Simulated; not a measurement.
**SiC (F-43m): Te_C, q = +1**

Wanted: the geometry of Te_C at charge +1 in SiC (F-43m), and the states that it brings. We take a cell of 54 host atoms with 1 C taken out and 1 Te put in.

Calculated with an electronic-structure code; plane-wave PAW DFT, r2SCAN; relaxation and single points of a defect supercell at fixed charge in a uniform background.

## 1. Starting point

The cell holds 54 atoms: 27 Si, 26 C and 1 Te. Cell: a = 9.242 Å, b = 9.242 Å, c = 9.242 Å, α = 60.0°, β = 60.0°, γ = 60.0°. It derives from SiC (space group F-43m). Nearest the centre at fractional (0.417, 0.417, 0.417): Te28 at 0.00 Å, Si29 at 1.89 Å, Si33 at 1.89 Å, Si45 at 1.89 Å, Si27 at 1.89 Å, C46 at 3.08 Å, C34 at 3.08 Å, C16 at 3.08 Å. The cell carries charge +1.

Structure file:

```xyz
54
Lattice="0.0000 6.5349 6.5349 6.5349 0.0000 6.5349 6.5349 6.5349 0.0000" Properties=species:S:1:pos:R:3 pbc="T T T"
Si    0.0000    0.0000    0.0000
C     1.0891    1.0891    1.0891
Si    2.1783    2.1783    0.0000
C     3.2674    3.2674    1.0891
Si    4.3566    4.3566    0.0000
C     5.4457    5.4457    1.0891
Si    2.1783    0.0000    2.1783
C     3.2674    1.0891    3.2674
Si    4.3566    2.1783    2.1783
C     5.4457    3.2674    3.2674
Si    6.5349    4.3566    2.1783
C     7.6240    5.4457    3.2674
Si    4.3566    0.0000    4.3566
C     5.4457    1.0891    5.4457
Si    6.5349    2.1783    4.3566
C     7.6240    3.2674    5.4457
Si    8.7132    4.3566    4.3566
C     9.8023    5.4457    5.4457
Si    0.0000    2.1783    2.1783
C     1.0891    3.2674    3.2674
Si    2.1783    4.3566    2.1783
C     3.2674    5.4457    3.2674
Si    4.3566    6.5349    2.1783
C     5.4457    7.6240    3.2674
Si    2.1783    2.1783    4.3566
C     3.2674    3.2674    5.4457
Si    4.3566    4.3566    4.3566
Te    5.4457    5.4457    5.4457
Si    6.5349    6.5349    4.3566
C     7.6240    7.6240    5.4457
Si    4.3566    2.1783    6.5349
C     5.4457    3.2674    7.6240
Si    6.5349    4.3566    6.5349
C     7.6240    5.4457    7.6240
Si    8.7132    6.5349    6.5349
C     9.8023    7.6240    7.6240
Si    0.0000    4.3566    4.3566
C     1.0891    5.4457    5.4457
Si    2.1783    6.5349    4.3566
C     3.2674    7.6240    5.4457
Si    4.3566    8.7132    4.3566
C     5.4457    9.8023    5.4457
Si    2.1783    4.3566    6.5349
C     3.2674    5.4457    7.6240
Si    4.3566    6.5349    6.5349
C     5.4457    7.6240    7.6240
Si    6.5349    8.7132    6.5349
C     7.6240    9.8023    7.6240
Si    4.3566    4.3566    8.7132
C     5.4457    5.4457    9.8023
Si    6.5349    6.5349    8.7132
C     7.6240    7.6240    9.8023
Si    8.7132    8.7132    8.7132
C     9.8023    9.8023    9.8023
```

The host's dielectric constants go in as inputs: 7.06 for the electrons alone, 10.43 with the ions, computed on the host (DFPT, PBEsol, on the r2SCAN cell), and a cell off the functional's own equilibrium shifts the ionic part.

The cell's shortest repeat is 9.2 Å.

Spin is on, and the cell's moment is fixed at 1 μB.

## 2. Geometry, r2SCAN

Each atom starts 0.05 Å or so off its site in a random direction: a symmetric start keeps its symmetry, and would miss off-centre moves and Jahn–Teller distortions. Forces are taken on a 2×2×2 shifted mesh. The cell holds 1 electron fewer than the neutral one, with a uniform background that keeps it neutral on the whole. The electron count is odd, so at least one spin is unpaired; this run locks the moment at 1 μB.

The input, qp1_M1.relax/input.yaml:

```yaml
crystal:
  lattice:
    - [0.0, 2.17829624, 2.17829624]
    - [2.17829624, 0.0, 2.17829624]
    - [2.17829624, 2.17829624, 0.0]
  atoms:
    - { symbol: Si, position: [0.0, 0.0, 0.0] }
    - { symbol: C, position: [0.25, 0.25, 0.25] }
  supercell: [3, 3, 3]
  defects: [{ substitution: { at: 27, symbol: Te } }]
total_charge: 1
basis:
  ecutwfc: 500
  xc_grid: 2
hamiltonian:
  xc: r2scan
  pseudopotentials: { kind: paw, paw: { folder: soft_1 } }
kpoints:
  mp_grid: { grid: [2, 2, 2], shift: [0.5, 0.5, 0.5] }
magnetization:
  spin_polarized: true
  initial_magnetization: 1
  spin_locking: { lock_magnetization: hard }
scf:
  occupations: { method: fixed }
  max_iter: 100
output:
  forces: true
  charged_corrections: { epsilon: 7.06, static_epsilon: 10.43 }
relax:
  f_tol: 0.02
  max_steps: 80
  random_displacement: { amplitude: 0.05, seed: 2011 }
checkpoint:
  write: "../qp1_M1.relax.run"
  compress: false
  write_wavefunctions: true
  write_every: 100000
```

Run with:

```
> dft run input.yaml --threads 4 --pin off --max-ram 7536MiB --backend cpu --events-out ev --progress --plain --runs-dir out
```

Numbers of over 12 decimals in the logs are rounded to 6 here.

Output:

```text
[... repeated set-up lines and file paths are left out, and long positions are rounded to six places ...]
Warning: This run holds its total moment fixed (magnetization.spin_locking.lock_magnetization: hard) and mixes its density by anderson or broyden (scf.mixing.algorithm, typed or taken by auto). [...]
Engine: dft, aarch64-unknown-linux-gnu
Pseudopotentials: kind: paw
Pseudopotential: Si, paw, valence charge 4, recommended cutoff 500 eV (meta_gga), soft_1/Si.paw
Pseudopotential: C, paw, valence charge 4, recommended cutoff 500 eV (meta_gga), soft_1/C.paw
Pseudopotential: Te, paw, valence charge 16, recommended cutoff 500 eV (meta_gga), soft_1/Te.paw
Functional definition: r2SCAN
  parameter k0 = 0.174
  parameter k1 = 0.065
  parameter a1 = 4.9479
  exchange = r2scan_x(k0 = k0, k1 = k1, a1 = a1)
  correlation = r2scan_c
Crystal: 54 atoms, lattice volume = 558.142 Å³
Basis set: ecut = 500 eV, 14163 PW (Γ), exchange–correlation on 144×144×144 points (8 copies of the dense FFT grid, shifted against one another)
Bands: 168, of which v1, the nominal top of the filled ones, is band 114 counted from 1 (113 counted from 0)
Symmetry: 1 space group operations
k-points: 4 of 8 (time reversal used)
Non-local potential: Si, projectors of the file, l = 0: 2, l = 1: 2, l = 2: 1
Non-local potential: C, projectors of the file, l = 0: 2, l = 1: 2, l = 2: 1
Non-local potential: Te, projectors of the file, l = 0: 2, l = 1: 2, l = 2: 2, l = 3: 1
PAW form: soft (Blöchl's): semilocal exchange-correlation on the pseudo side does not see the compensation charge
PAW frozen core: Si, regenerated for the run's functional (the file was generated under x = pbe(κ = 0.804, μ = 0.219515), c = pbe(β = 0.066725))
PAW frozen core: C, regenerated for the run's functional (the file was generated under x = pbe(κ = 0.804, μ = 0.219515), c = pbe(β = 0.066725))
PAW frozen core: Te, regenerated for the run's functional (the file was generated under x = pbe(κ = 0.804, μ = 0.219515), c = pbe(β = 0.066725))
PAW one-centre angular grid: Si, 302 points (default); XC on 160 Gauss nodes
PAW one-centre angular grid: C, 302 points (default); XC on 219 of its mesh's 2255 points in the sphere
PAW one-centre angular grid: Te, 590 points (default); XC on 160 Gauss nodes
Initial density: superposition of atomic densities (chi_scale 0.1, normalization cell)
Starting moments: Σ|m| = 1 μB on 54 of 54 sites
Initial wavefunctions: pseudopotential atomic-orbital guess
Functional: x = r2scan, c = r2scan; τ floored in thin density (d = 2e-4 eV/Å³)
SCF iter   1: F=—  HF=-30830.273430 eV  |F-HF|=—  |Δ(HF+E_count)|=         —  Δρ=7.32e-2 (↑7.21e-2 ↓7.32e-2)  dr2=1.51e2  dr2_τ=3.73e0  dr2_m=7.78e-3  M=1.000 μB ∫|m|=1.000 μB  β_m=1.20  ethr=3.10e-3  ⟨swp⟩=5.0  Hψ=4682  notcnv=0  defer=412
preconditioner: auto → Resta (q_TF=auto, 2.348 Å⁻¹)  ε∞=3.9  [insulator: Δε(μ)=0.064 eV  Ē_g=13.713 eV  n_scr=112 (ndim 8)  ℏωp=23.2 eV  f_vac=0.000  ε∞_Penn≈3.9]
spin=Collinear: Resta preconditioning applied to the charge; magnetization (m = ρ↑ − ρ↓) channel mixes plain (no charge-response kernel on spin).
SCF iter   2: F=—  HF=-30801.205302 eV  |F-HF|=—  |Δ(HF+E_count)|=    2.91e1  Δρ=4.22e-2 (↑4.21e-2 ↓4.22e-2)  dr2=4.84e1  dr2_τ=2.06e-1  dr2_m=4.41e-4  M=1.000 μB ∫|m|=1.027 μB  β_m=1.20  ethr=3.10e-3  ⟨swp⟩=3.0  Hψ=2372  notcnv=0  defer=412  κ⁻¹=1.0e0(r=1)
SCF iter   3: F=—  HF=-30792.144312 eV  |F-HF|=—  |Δ(HF+E_count)|=    9.06e0  Δρ=1.61e-2 (↑1.61e-2 ↓1.61e-2)  dr2=4.06e0  dr2_τ=1.83e-2  dr2_m=1.09e-4  M=1.000 μB ∫|m|=1.065 μB  β_m=1.20  ethr=3.10e-3  ⟨swp⟩=3.2  Hψ=2363  notcnv=0  defer=417  κ⁻¹=5.8e-2(r=2)
SCF iter   4: F=—  HF=-30792.513785 eV  |F-HF|=—  |Δ(HF+E_count)|=   3.69e-1  Δρ=1.07e-2 (↑1.07e-2 ↓1.07e-2)  dr2=1.54e0  dr2_τ=7.63e-3  dr2_m=1.89e-5  M=1.000 μB ∫|m|=1.067 μB  β_m=1.20  ethr=1.79e-3  ⟨swp⟩=2.6  Hψ=1696  notcnv=0  defer=420  κ⁻¹=3.7e-3(r=3)
SCF iter   5: F=—  HF=-30792.758132 eV  |F-HF|=—  |Δ(HF+E_count)|=   2.44e-1  Δρ=1.34e-3 (↑1.34e-3 ↓1.32e-3)  dr2=3.93e-2  dr2_τ=4.75e-4  dr2_m=1.25e-4  M=1.000 μB ∫|m|=1.062 μB  β_m=1.20  ethr=6.79e-4  ⟨swp⟩=3.1  Hψ=1876  notcnv=0  defer=420  κ⁻¹=7.1e-5(r=4)
SCF iter   6: F=—  HF=-30792.754742 eV  |F-HF|=—  |Δ(HF+E_count)|=   3.39e-3  Δρ=8.93e-4 (↑8.93e-4 ↓8.91e-4)  dr2=1.62e-2  dr2_τ=8.12e-5  dr2_m=3.35e-6  M=1.000 μB ∫|m|=1.058 μB  β_m=1.20  ethr=1.73e-5  ⟨swp⟩=3.0  Hψ=1674  notcnv=0  defer=420  κ⁻¹=6.8e-5(r=5)
SCF iter   7: F=—  HF=-30792.756894 eV  |F-HF|=—  |Δ(HF+E_count)|=   2.15e-3  Δρ=3.22e-4 (↑3.22e-4 ↓3.18e-4)  dr2=1.84e-3  dr2_τ=8.87e-6  dr2_m=9.04e-6  M=1.000 μB ∫|m|=1.056 μB  β_m=1.20  ethr=7.13e-6  ⟨swp⟩=3.9  Hψ=1921  notcnv=0  defer=420  κ⁻¹=3.1e-6(r=6)
SCF iter   8: F=—  HF=-30792.756901 eV  |F-HF|=—  |Δ(HF+E_count)|=   6.24e-6  Δρ=2.09e-4 (↑2.09e-4 ↓1.98e-4)  dr2=7.11e-4  dr2_τ=3.64e-6  dr2_m=3.11e-6  M=1.000 μB ∫|m|=1.057 μB  β_m=1.20  ethr=8.12e-7  ⟨swp⟩=2.4  Hψ=2106  notcnv=0  defer=420  κ⁻¹=2.1e-6(r=7)
SCF iter   9: F=—  HF=-30792.757118 eV  |F-HF|=—  |Δ(HF+E_count)|=   2.18e-4  Δρ=3.60e-5 (↑3.60e-5 ↓3.52e-5)  dr2=2.28e-5  dr2_τ=2.44e-7  dr2_m=5.22e-7  M=1.000 μB ∫|m|=1.057 μB  β_m=1.20  ethr=3.13e-7  ⟨swp⟩=2.0  Hψ=1886  notcnv=0  defer=420  κ⁻¹=2.0e-7(r=8)
SCF iter  10: F=—  HF=-30792.757119 eV  |F-HF|=—  |Δ(HF+E_count)|=   4.48e-7  Δρ=2.09e-5 (↑2.01e-5 ↓2.09e-5)  dr2=7.05e-6  dr2_τ=3.05e-8  dr2_m=3.56e-8  M=1.000 μB ∫|m|=1.057 μB  β_m=1.20  ethr=4.41e-9  ⟨swp⟩=4.5  Hψ=4062  notcnv=0  κ⁻¹=8.6e-8(r=8)
SCF iter  11: F=—  HF=-30792.757116 eV  |F-HF|=—  |Δ(HF+E_count)|=   2.79e-6  Δρ=9.76e-6 (↑9.76e-6 ↓8.69e-6)  dr2=1.29e-6  dr2_τ=8.12e-9  dr2_m=3.17e-8  M=1.000 μB ∫|m|=1.057 μB  β_m=1.20  ethr=3.10e-9  ⟨swp⟩=4.0  Hψ=3851  notcnv=0  κ⁻¹=3.0e-7(r=8)
SCF iter  12: F=-30792.757116 eV  HF=-30792.757116 eV  |F-HF|=1.28e-7  |Δ(HF+E_count)|=   1.41e-7  Δρ=4.39e-6 (↑4.23e-6 ↓4.39e-6)  dr2=2.91e-7  dr2_τ=2.13e-9  dr2_m=1.46e-9  M=1.000 μB ∫|m|=1.057 μB  ethr=5.67e-10  ⟨swp⟩=3.0  Hψ=3101  notcnv=0
SCF 1 converged in 12 iterations: F = -30792.757116 eV  dr2 = 2.91e-7
  greatest PAW one-centre occupation: 0.999 electrons in one spin orbital (limit 2), on the Te atom at site 27 (counted from 0), in its partial waves of l = 2
relax step   1: F+E_penalty+E_count = -30792.75711630 eV  Δ(F+E_penalty+E_count) = +0.000e0 eV  max|allowed force component| = 1.887e1 eV/Å  Δτ_max = 0.0000 Å  (12 SCF iters, dr2 threshold 1.00e-5 eV, accepted)
[... the SCF cycles and remarks between the steps are left out from here to the last step ...]
[...]
SCF iter   2: F=—  HF=-30812.602718 eV  |F-HF|=—  |Δ(HF+E_count)|=   1.59e-4  Δρ=5.89e-5 (↑5.89e-5 ↓4.73e-5)  dr2=5.84e-5  dr2_τ=6.47e-8  dr2_m=7.81e-7  M=1.000 μB ∫|m|=1.074 μB  β_m=1.20  ethr=4.26e-8  ⟨swp⟩=2.1  Hψ=2270  notcnv=0  defer=419  κ⁻¹=1.0e0(r=1)
SCF iter   3: F=—  HF=-30812.602721 eV  |F-HF|=—  |Δ(HF+E_count)|=   3.46e-6  Δρ=3.73e-5 (↑3.73e-5 ↓3.48e-5)  dr2=3.21e-5  dr2_τ=2.63e-8  dr2_m=2.59e-8  M=1.000 μB ∫|m|=1.074 μB  β_m=1.20  ethr=2.57e-8  ⟨swp⟩=2.1  Hψ=1646  notcnv=0  defer=419  κ⁻¹=1.1e-1(r=2)
SCF iter   4: F=—  HF=-30812.602722 eV  |F-HF|=—  |Δ(HF+E_count)|=   4.61e-7  Δρ=1.52e-5 (↑9.73e-6 ↓1.52e-5)  dr2=4.03e-6  dr2_τ=9.58e-9  dr2_m=8.80e-8  M=1.000 μB ∫|m|=1.074 μB  β_m=1.20  ethr=1.41e-8  ⟨swp⟩=2.0  Hψ=1818  notcnv=0  defer=419  κ⁻¹=2.8e-2(r=3)
SCF iter   5: F=—  HF=-30812.602724 eV  |F-HF|=—  |Δ(HF+E_count)|=   1.93e-6  Δρ=5.53e-6 (↑5.53e-6 ↓5.52e-6)  dr2=5.80e-7  dr2_τ=1.34e-9  dr2_m=2.83e-9  M=1.000 μB ∫|m|=1.074 μB  β_m=1.20  ethr=1.77e-9  ⟨swp⟩=2.5  Hψ=1891  notcnv=0  defer=419  κ⁻¹=1.5e-3(r=4)
SCF iter   6: F=—  HF=-30812.602724 eV  |F-HF|=—  |Δ(HF+E_count)|=   2.52e-7  Δρ=2.47e-6 (↑2.47e-6 ↓2.34e-6)  dr2=8.29e-8  dr2_τ=3.83e-10  dr2_m=4.29e-9  M=1.000 μB ∫|m|=1.074 μB  β_m=1.20  ethr=4.41e-11  ⟨swp⟩=3.0  Hψ=4712  notcnv=0  κ⁻¹=7.5e-4(r=5)
SCF iter   7: F=—  HF=-30812.602724 eV  |F-HF|=—  |Δ(HF+E_count)|=   8.72e-8  Δρ=1.36e-6 (↑1.36e-6 ↓1.23e-6)  dr2=2.95e-8  dr2_τ=9.91e-11  dr2_m=1.44e-9  M=1.000 μB ∫|m|=1.074 μB  β_m=1.20  ethr=3.65e-11  ⟨swp⟩=4.1  Hψ=3559  notcnv=0  κ⁻¹=1.1e-4(r=6)
SCF iter   8: F=-30812.602724 eV  HF=-30812.602724 eV  |F-HF|=3.30e-9  |Δ(HF+E_count)|=   3.68e-8  Δρ=5.74e-7 (↑5.74e-7 ↓4.47e-7)  dr2=4.23e-9  dr2_τ=2.20e-11  dr2_m=1.28e-10  M=1.000 μB ∫|m|=1.074 μB  ethr=1.30e-11  ⟨swp⟩=4.1  Hψ=3798  notcnv=0
SCF 8 converged in 8 iterations: F = -30812.602724 eV  dr2 = 4.23e-9
relax step   8: F+E_penalty+E_count = -30812.60272423 eV  Δ(F+E_penalty+E_count) = -1.507e-4 eV  max|allowed force component| = 1.083e-2 eV/Å  Δτ_max = 0.0041 Å  (8 SCF iters, accepted)
NSCF: frozen V_eff on 4 k-points
the band table was solved once a step of the walk had ended and its energy, with any forces and stress, was formed, with the checks that follow a solve (7821 applications of the Hamiltonian). They found nothing against the state; [...]
iter 1 solved again at ethr=1.87e-12 eV; its pass at ethr=3.10e-3 eV (dr2=4.24e-9 eV) is discarded
SCF iter   1: F=—  HF=-30812.602724 eV  |F-HF|=—  |Δ(HF+E_count)|=         —  Δρ=5.74e-7 (↑5.74e-7 ↓4.47e-7)  dr2=4.23e-9  dr2_τ=2.20e-11  dr2_m=1.28e-10  M=1.000 μB ∫|m|=1.074 μB  β_m=1.20  ethr=1.87e-12  ⟨swp⟩=2.4  Hψ=4658  notcnv=0
SCF iter   2: F=-30812.602724 eV  HF=-30812.602724 eV  |F-HF|=2.18e-9  |Δ(HF+E_count)|=   1.97e-9  Δρ=4.15e-7 (↑4.15e-7 ↓3.74e-7)  dr2=2.92e-9  dr2_τ=6.34e-12  dr2_m=1.02e-11  M=1.000 μB ∫|m|=1.074 μB  ethr=1.86e-12  ⟨swp⟩=2.5  Hψ=2280  notcnv=0
SCF 9 converged in 2 iterations: F = -30812.602724 eV  dr2 = 2.92e-9
NSCF: frozen V_eff on 4 k-points
the band table was solved once a step of the walk had ended and its energy, with any forces and stress, was formed, with the checks that follow a solve (4999 applications of the Hamiltonian). They found nothing against the state; [...]
SCF converged after 2 iterations
Stability not checked: this state was not tested for a lower state beside it, because the mixer in use, unlike msr1, does not test its closes by its own steps (another_mixer; see scf.mixing.algorithm and scf.lower_state_search)
Magnetization: 1.0000 μB (114.0000 up, 113.0000 down)
Absolute magnetization: 1.0751 μB (∫|ρ↑−ρ↓|, with the PAW one-centre terms)
Spin contamination: 0.0034 ħ² per cell (⟨S²⟩ above its minimum at these occupations)
Per-site moments (μB) at R_I (Å): [(0.00284458, 0.777284), (0.00589434, 0.779144), (0.00431411, 0.763421), [... 51 left out ...]
Free energy (F): -30812.602724 eV
Harris-Foulkes:  -30812.602724 eV  (|F-HF|=2.18e-9)
Internal energy: -30812.602724 eV  (E = F + TS)
E sigma→0 (E₀):  -30812.602724 eV
Fermi energy:    11.918584 (↑ 11.923994, ↓ 9.984980) eV
--- Per-component energies (eV) ---
  E_band       = 527.128999
  E_kinetic    = 3719.384228
  E_local      = -4235.023727  (includes V_loc(G=0)·N_el)
  E_nonlocal   = 1239.220160
  E_hartree    = 1772.810879
  E_xc         = -2807.905980
  E_vxc        = -3229.250511  (∫ρ·V_xc dr)
  E_paw        = -21338.394870  (= ΣΔE_a)
  E_vpaw       = -664.107792  (= ΣTr[D̂ρ^β])
  E_aug_tail   = 0.000390  (compensation charges beyond the density's cutoff)
  E_vtau       = 151.284490  (kinetic-family band-sum trace: ∫τ·v_τ [+ j·A + Jᵃ·Aᵃ] dr)
  E_ewald      = -9160.270862
  E_core_change = -2.422941  (= ΣΔE_core)
  E_smearing   = -0.000000  (= −TS)
  E_closure    = -0.000000  (closes the sum)
  E_deformation_potential = 18.678039  (in the stress; not in F)
  Σ components = -30812.602724   (vs F -30812.602724, Δ=0.00e0)
--- Forces (eV/Å), atoms counted from 1 ---
  atom   1  Si     0.00152925     0.00128783     0.00052030
  atom   2  C      0.00021294     0.00032328     0.00010370
  [... 9 atoms left out ...]
  atom  12  C     -0.00157695     0.00116815     0.00041016
  [... 3 atoms left out ...]
  atom  16  C     -0.00162594     0.00031474     0.00180205
  [... 10 atoms left out ...]
  atom  27  Si    -0.00532487    -0.00499808    -0.00527244
  atom  28  Te     0.00762434     0.00844102     0.01084520
  atom  29  Si    -0.00154155    -0.00183799     0.00130927
  atom  30  C     -0.00030989    -0.00031056    -0.00034290
  [... 2 atoms left out ...]
  atom  33  Si    -0.00300915     0.00252487    -0.00218836
  atom  34  C     -0.00059188    -0.00172163    -0.00031008
  [... 10 atoms left out ...]
  atom  45  Si     0.00272030    -0.00280755    -0.00332766
  atom  46  C     -0.00099668    -0.00034517    -0.00078143
  [... 8 atoms left out ...]
  max |Σ_I F_I| component: 7.10e-4 eV/Å
--- Charged-cell corrections in eV (Makov–Payne, q = +1.000 e, ε = 10.430) ---
  F (periodic)     = -30812.602724  (uncorrected; the corrections below are reported, never added to it)
  E_corr1          = +0.242156  (monopole, q²α_M/2εL)
  F Makov-Payne    = -30812.360568  (F + E_corr1; no measured alignment; for a localised charge, not one spread in a band: unchecked)
  no potential alignment in this run, which stands beside a crystal: run the host's input off dft write-host-input, and read the two finished runs by dft place-levels (neither reads a slab, a wire or a sheet, whose cell leaves a vacuum)
--- Band table (eV; the first three rows and the last of 8) ---
  k-point 0 ↑: bands = ["-27.3854", "-27.3854", "-27.3816", "-27.3368", [... 160 left out ...] "18.3771", "18.6430", "18.8806", "18.8806"]
  k-point 1 ↑: bands = ["-27.3854", "-27.3854", "-27.3816", "-27.3368", [... 160 left out ...] "18.5903", "18.6544", "18.7095", "18.7329"]
  [... further k-points left out ...]
--- Relaxed structure (8 steps of the walk, 8 accepted, 0 SCFs on fresh bases) ---
  F+E_penalty+E_count = -30812.60272423 eV   max|allowed force component| = 1.083e-2 eV/Å
  atoms:
    - { symbol: Si, position: [-0.000303, -0.000111, 0.000150] }
    - { symbol: C, position: [0.083132, 0.083327, 0.083591] }
    [... 9 atoms left out ...]
    - { symbol: C, position: [0.076938, 0.417585, 0.754928] }
    [... 3 atoms left out ...]
    - { symbol: C, position: [0.076931, 0.754660, 0.417857] }
    [... 10 atoms left out ...]
    - { symbol: Si, position: [0.312729, 0.312925, 0.313190] }
    - { symbol: Te, position: [0.415511, 0.415709, 0.415989] }
    - { symbol: Si, position: [0.314503, 0.314692, 0.723217] }
    - { symbol: C, position: [0.417472, 0.417667, 0.754788] }
    [... 2 atoms left out ...]
    - { symbol: Si, position: [0.314495, 0.722952, 0.314967] }
    - { symbol: C, position: [0.417475, 0.754518, 0.417938] }
    [... 10 atoms left out ...]
    - { symbol: Si, position: [0.722758, 0.314697, 0.314957] }
    - { symbol: C, position: [0.754324, 0.417671, 0.417934] }
    [... 8 atoms left out ...]
```

It took 7.1 min on 4 threads of Arm Neoverse V2, shared host; peak memory 3.3 GiB.

Relaxation path:

```
step  energy less that of the first step (eV)  largest force component (eV/Å)
   1                                   0.0000                         18.8686
   2                                 -13.0703                          8.2349
   3                                 -19.3617                          1.7306
   4                                 -19.8240                          0.3449
   5                                 -19.8423                          0.0977
   6                                 -19.8449                          0.0454
   7                                 -19.8455                          0.0209
   8                                 -19.8456                          0.0108
```

The atoms that moved most (Å, from the sites as typed, ahead of the random displacement, the mean shift of all atoms taken out):

```
atom      dx      dy      dz  length
Si27  -0.267  -0.267  -0.267   0.462
Si45  -0.244   0.246   0.246   0.425
Si33   0.246  -0.244   0.246   0.425
Si29   0.246   0.246  -0.244   0.425
 C10   0.018  -0.038  -0.038   0.057
 C22  -0.038   0.018  -0.038   0.057
 C26  -0.038  -0.038   0.018   0.057
 C34   0.036   0.013   0.036   0.053
```

The largest force component ends at 0.0108 eV/Å, within the tolerance of 0.02 eV/Å. The energy fell by 19.85 eV, counted from the randomly displaced start.

Neighbours of Te28 at the end:

```
atom  distance (Å)
Si29         2.318
Si33         2.319
Si45         2.319
Si27         2.327
 C10         3.117
 C22         3.117
 C26         3.117
 C12         3.131
 C24         3.131
 C16         3.131
 C40         3.131
 C32         3.131
 C44         3.131
 C30         3.149
 C34         3.149
 C46         3.149
```

(Continued in part 2 of 2.)

[Logs are printed without paths, hosts, clocks, repeated set-up lines and the standing remarks that a program may print on its own settings, such as how far it seeks lower states.]

[Hosts, paths, dates, database ids (printed as entryN), source tags and the programs' standing remarks are cut or masked in the printed files.]

[A defect's name tells the site on which it was built; relaxed atoms can leave that site.]

[For some hosts the program warned that the k-mesh of the response run may be too coarse for force constants and the static dielectric constant; such warnings are not shown here.]
